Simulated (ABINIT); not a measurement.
# CaF2 (Fluorite): changed settings of a GW run in ABINIT

A base run on CaF2 (Fluorite), then changed inputs.

Program: ABINIT 10.8.3. Level of theory: PBE and many-body steps on it, plane waves. Results are calculated unless marked as measured.

Report form: the programs' logs are mostly left out.

## (1) The starting structure

Symmetry: Fm-3m, No. 225, cubic system. The conventional cell has a = 5.462 Å, b = 5.462 Å, c = 5.462 Å, α = 90.00°, β = 90.00°, γ = 90.00°. Nearest to Ca lie 8 F at 2.37 Å. Nearest to F lie 4 Ca at 2.37 Å. Farther neighbours and most contacts between anions are not listed.

The cell and positions come from the Crystallography Open Database and are kept as given unless a step says otherwise.

## (2) Screening, 4×4×4 mesh, 87 bands, screening to 163.3 eV

This step: ABINIT 10.8.3; RPA screening on PBE, plane waves, norm-conserving pseudopotentials.

The RPA dielectric matrix is built and inverted for each q.

Contents of run.abi:

```
acell 3*1.0 Angstrom
rprim 
  0.000000000000 2.731000000000 2.731000000000
  2.731000000000 0.000000000000 2.731000000000
  2.731000000000 2.731000000000 -0.000000000000
ntypat 2
znucl 20 9
natom 3
typat 1 2 2
xred 
  0.000000000000 0.000000000000 0.000000000000
  0.250000000000 0.250000000000 0.250000000000
  0.750000000000 0.750000000000 0.750000000000
pp_dirpath "pseudos"
pseudos "Ca.upf, F.upf"
ecut 36
ngkpt 4 4 4
nshiftk 1
shiftk 0 0 0
kptopt 1
chksymbreak 0
istwfk *1
occopt 1
irdwfk 1
optdriver 3
nband 87
ecuteps 6
inclvkb 2
awtr 1
symchi 1
indata_prefix "in"
outdata_prefix "out"
tmpdata_prefix "tmp"
```

The run is started by

```
$ OMP_NUM_THREADS=1 mpirun -n 4 abinit run.abi > log
```

Wall time 19 s (4 MPI ranks of Arm Neoverse V1, shared host); peak memory 0.68 GiB.

This step gave:

```
ε∞ with local fields, on this mesh, along the program's q direction : 2.178
the same without local fields                                       : 2.358
plasma frequency                                                    : 28.50 eV
plane waves in the screening matrix                                 : 181
```

Local fields lower ε∞ by 8 %. On a Γ-centred mesh this coarse the value itself is usually too large, while a short band sum pulls it down.

## (3) Base

The self-energy is evaluated for the states that the input lists, and the levels follow from it, in one-shot runs by the linearised quasiparticle equation.

This step: G0W0 on PBE, plane waves, norm-conserving pseudopotentials.

run.abi, as its differences from that of step 2:

```diff
@@ -24,8 +24,17 @@
 irdwfk 1
-optdriver 3
+optdriver 4
 nband 87
+gwcalctyp 0
+ecutsigx 36
+symsigma 1
+nkptgw 2
+kptgw 
+  0.5000000000 0.5000000000 0.0000000000
+  0.0000000000 0.0000000000 0.0000000000
+bdgw 
+  10 14
+  10 15
 ecuteps 6
-inclvkb 2
-awtr 1
-symchi 1
+irdscr 1
+ppmodel 1
 indata_prefix "in"
```

Run time: 7.2 s. Hardware: 4 MPI ranks; peak memory 0.65 GiB.

Numbers from this step:

```
G0W0 gap on the points computed              : 10.24 eV
starting gap on the mesh                     : 7.332 eV
k of the valence top                         : 0.5, 0.5, 0
k of the conduction bottom                   : 0, 0, 0
Z at the valence top                         : 0.817
Z at the conduction bottom                   : 0.891
least direct G0W0 gap on the computed points : 10.56 eV
```

The gap on the mesh goes from 7.33 eV to 10.24 eV, a correction of +2.90 eV.

## (4) Scissors in G

run.abi, as its differences from that of step 3:

```diff
@@ -39,2 +39,3 @@
 ppmodel 1
+mbpt_sciss 0.5 eV
 indata_prefix "in"
```

Wall time 7 s (4 MPI ranks); peak memory 0.65 GiB.

Numbers from this step:

* G0W0 gap on the points computed: 10.28 eV
* starting gap on the mesh: 7.332 eV
* k of the valence top: 0.5, 0.5, 0
* k of the conduction bottom: 0, 0, 0
* Z at the valence top: 0.817
* Z at the conduction bottom: 0.892
* least direct G0W0 gap on the computed points: 10.60 eV

## (5) Broadening of the poles

run.abi, as its differences from that of step 4:

```diff
@@ -39,3 +39,3 @@
 ppmodel 1
-mbpt_sciss 0.5 eV
+zcut 0.01 eV
 indata_prefix "in"
```

The job ended after 7.1 s (4 MPI ranks; peak memory 0.65 GiB).

Numbers from this step:

```yaml
g0w0_gap_on_the_points_computed: 10.24 eV
starting_gap_on_the_mesh: 7.332 eV
k_of_the_valence_top: 0.5, 0.5, 0
k_of_the_conduction_bottom: 0, 0, 0
least_direct_g0w0_gap_on_the_computed_points: 10.56 eV
```

Against G0W0 in ABINIT (4×4×4 mesh, 87 bands, screening to 163.3 eV, Godby-Needs plasmon pole), the gap moves by +0.000 eV.

## (6) No symmetry in the self-energy

run.abi, as its differences from that of step 5:

```diff
@@ -28,3 +28,3 @@
 ecutsigx 36
-symsigma 1
+symsigma 0
 nkptgw 2
@@ -39,3 +39,2 @@
 ppmodel 1
-zcut 0.01 eV
 indata_prefix "in"
```

Elapsed: 31 s, on 4 MPI ranks; peak memory 0.65 GiB; 2.1 min of CPU time.

Numbers from this step:

| Item | Value |
| --- | --- |
| G0W0 gap on the points computed | 10.24 eV |
| starting gap on the mesh | 7.332 eV |
| k of the valence top | 0.5, 0.5, 0 |
| k of the conduction bottom | 0, 0, 0 |
| least direct G0W0 gap on the computed points | 10.56 eV |

Against G0W0 in ABINIT (4×4×4 mesh, 87 bands, screening to 163.3 eV, Godby-Needs plasmon pole), the gap moves by +0.000 eV.

## (7) Exchange cutoff

run.abi, as its differences from that of step 6:

```diff
@@ -27,4 +27,4 @@
 gwcalctyp 0
-ecutsigx 36
-symsigma 0
+ecutsigx 72
+symsigma 1
 nkptgw 2
```

Run time: 7.7 s. Hardware: 4 MPI ranks; peak memory 0.97 GiB; 30 s of CPU time.

This step gave:

- G0W0 gap on the points computed: 10.25 eV
- starting gap on the mesh: 7.332 eV
- k of the valence top: 0.5, 0.5, 0
- k of the conduction bottom: 0, 0, 0
- Z at the valence top: 0.817
- Z at the conduction bottom: 0.891
- least direct G0W0 gap on the computed points: 10.57 eV

## (8) Smaller part of the screening matrix

run.abi, as its differences from that of step 7:

```diff
@@ -27,3 +27,3 @@
 gwcalctyp 0
-ecutsigx 72
+ecutsigx 36
 symsigma 1
@@ -36,3 +36,3 @@
   10 15
-ecuteps 6
+ecuteps 3
 irdscr 1
```

Run time: 3.5 s. Hardware: 4 MPI ranks; peak memory 0.56 GiB.

Numbers from this step:

```yaml
g0w0_gap_on_the_points_computed: 10.53 eV
starting_gap_on_the_mesh: 7.332 eV
k_of_the_valence_top: 0.5, 0.5, 0
k_of_the_conduction_bottom: 0, 0, 0
z_at_the_valence_top: 0.833
z_at_the_conduction_bottom: 0.894
least_direct_g0w0_gap_on_the_computed_points: 10.84 eV
```

## (9) Contour deformation on a plasmon-pole file

run.abi, as its differences from that of step 8:

```diff
@@ -26,3 +26,3 @@
 nband 87
-gwcalctyp 0
+gwcalctyp 2
 ecutsigx 36
@@ -36,5 +36,4 @@
   10 15
-ecuteps 3
+ecuteps 6
 irdscr 1
-ppmodel 1
 indata_prefix "in"
```

Run time: 2.7 s. Hardware: 4 MPI ranks; peak memory 0.16 GiB.

The run stopped with an error after 2.7 s.

The fault put into this input: contour deformation on a plasmon-pole file.

## (10) Exchange cutoff of one hartree

run.abi, as its differences from that of step 9:

```diff
@@ -26,4 +26,4 @@
 nband 87
-gwcalctyp 2
-ecutsigx 36
+gwcalctyp 0
+ecutsigx 1
 symsigma 1
@@ -38,2 +38,3 @@
 irdscr 1
+ppmodel 1
 indata_prefix "in"
```

Run time: 2.9 s. Hardware: 4 MPI ranks; peak memory 0.13 GiB.

The run ended normally, though the input holds a fault or crude settings.

The fault put into this input: exchange cutoff of one hartree. It printed a gap of 4.40 eV, an artefact of the input.

## (11) Side by side

Times are wall times on 4 MPI ranks of Arm Neoverse V1, shared host, good to a factor of about two. A run's time includes the screening step that it read.

```
                                 run   mesh  bands  screening cutoff (eV)  DFT gap (eV)  gap on the mesh (eV)  direct (eV)  ε∞ used  time
                                base  4×4×4     87                  163.3         7.332                10.237       10.561     2.18  27 s
                       scissors in G  4×4×4     87                  163.3         7.332                10.277       10.602     2.18  26 s
             broadening of the poles  4×4×4     87                  163.3         7.332                10.237       10.561     2.18  27 s
      no symmetry in the self-energy  4×4×4     87                  163.3         7.332                10.237       10.561     2.18  51 s
                     exchange cutoff  4×4×4     87                  163.3         7.332                10.246       10.570     2.18  27 s
smaller part of the screening matrix  4×4×4     87                   81.6         7.332                10.527       10.837     2.18  23 s
```

## (12) Outcome

```yaml
base: 10.237 eV
scissors_in_g: 10.277 eV
broadening_of_the_poles: 10.237 eV
no_symmetry_in_the_self_energy: 10.237 eV
exchange_cutoff: 10.246 eV
smaller_part_of_the_screening_matrix: 10.527 eV
known_limits: not at the basis limit; coarse k mesh
```

Scissors in G: +0.040 eV against base (keys changed: mbpt_sciss). Broadening of the poles: no change against base (keys changed: zcut). No symmetry in the self-energy: no change against base (keys changed: symsigma). Exchange cutoff: +0.009 eV against base (keys changed: ecutsigx). Smaller part of the screening matrix: +0.290 eV against base (keys changed: ecuteps). Bands and cutoff are finite, so the gap is not at the basis limit. The miss can reach some tenths of an eV and take either sign; the mesh is an error of its own. In the G0W0 runs levels were corrected at 2 k points alone, so a gap called «on the mesh» is the least over those, and an edge elsewhere would be missed. The 4×4×4 mesh is coarse for this cell, which bears on the long-range parts of exchange and screening.

[Paths, hosts, dates, memory and timing lines, banners, echoed tables and standing remarks are left out of the program output.]

[Logs are printed without paths, hosts, clocks, repeated set-up lines and the standing remarks that a program may print on its own settings, such as how far it seeks lower states.]

[Runs of the session that timed out or met a known fault of the program may be left out.]

[Hosts, paths, dates, database ids (printed as entryN), source tags and the programs' standing remarks are cut or masked in the printed files.]

[G0W0 gaps are taken among the corrected bands and points alone; a level outside them can change the order at an edge.]

[Where the unnamed code stands beside ABINIT at settings called matched, ABINIT's density can come from a denser mesh and the files from another edition; pairs whose starting gaps differed by over 0.03 eV were left out, so agreement reads better than it is.]
